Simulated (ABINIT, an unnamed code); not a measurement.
Two runs on CO2 (P4_2/mnm).

```
C O
1.0
     4.22721    0.00000    0.00000
     0.00000    4.22721    0.00000
     0.00000    0.00000    4.68777
C O
2 4
Direct
  0.50000 0.50000 0.50000
  0.00000 0.00000 0.00000
  0.30483 0.69517 0.50000
  0.69517 0.30483 0.50000
  0.19517 0.19517 0.00000
  0.80483 0.80483 0.00000
```

The cell and positions are those that the Materials Project relaxed with its own functionals (PBE, PBE+U or r2SCAN), kept fixed.

The first (ABINIT, G0W0 on LDA, norm-conserving files, 2×2×2 mesh, 71 bands, screening to 114.3 eV, Godby-Needs plasmon pole) moved the gap on the mesh from 6.32 eV to 10.14 eV.

What gap does the second give (ABINIT, one-shot COHSEX on LDA, norm-conserving files, 2×2×2 mesh, 71 bands, screening to 114.3 eV, static)?

11.76 eV, that is +1.62 eV from the first. The static limit lacks the factor Z and usually overshoots.

In the one-shot COHSEX run levels were corrected at 2 k points alone, so a gap called «on the mesh» is the least over those, and an edge elsewhere would be missed.

The 2×2×2 mesh is coarse for this cell, which bears on the long-range parts of exchange and screening.

Wall times in the study that this comes from, which may hold more runs than are used here (ABINIT, LDA, CO2, 6 atoms, cutoff 37 Ha), all on 4 MPI ranks of Arm Neoverse V2, shared host:

| run | k-mesh | bands | screening cutoff | frequencies | wall time |
| --- | --- | --- | --- | --- | --- |
| SCF | 6×6×4 | – | – | – | 35 s |
| states at fixed density | 2×2×2 | 166 | – | – | 62 s |
| screening | 2×2×2 | 71 | 4.2 Ha | plasmon pole | 9.6 s |
| G0W0 self-energy | 2×2×2 | 71 | 4.2 Ha | plasmon pole | 4.1 s |
| one-shot COHSEX self-energy | 2×2×2 | 71 | 4.2 Ha | – | 2.2 s |

Each time is that of one step. Some steps read the files of earlier runs, which need not all be listed here.

[Paths, hosts, dates, memory and timing lines, banners, echoed tables and standing remarks are left out of the program output.]

[Logs are printed without paths, hosts, clocks, repeated set-up lines and the standing remarks that a program may print on its own settings, such as how far it seeks lower states.]

[Runs of the session that timed out or met a known fault of the program may be left out.]

[Hosts, paths, dates, database ids (printed as entryN), source tags and the programs' standing remarks are cut or masked in the printed files.]

[G0W0 gaps are taken among the corrected bands and points alone; a level outside them can change the order at an edge.]

[Where the unnamed code stands beside ABINIT at settings called matched, ABINIT's density can come from a denser mesh and the files from another edition; pairs whose starting gaps differed by over 0.03 eV were left out, so agreement reads better than it is.]
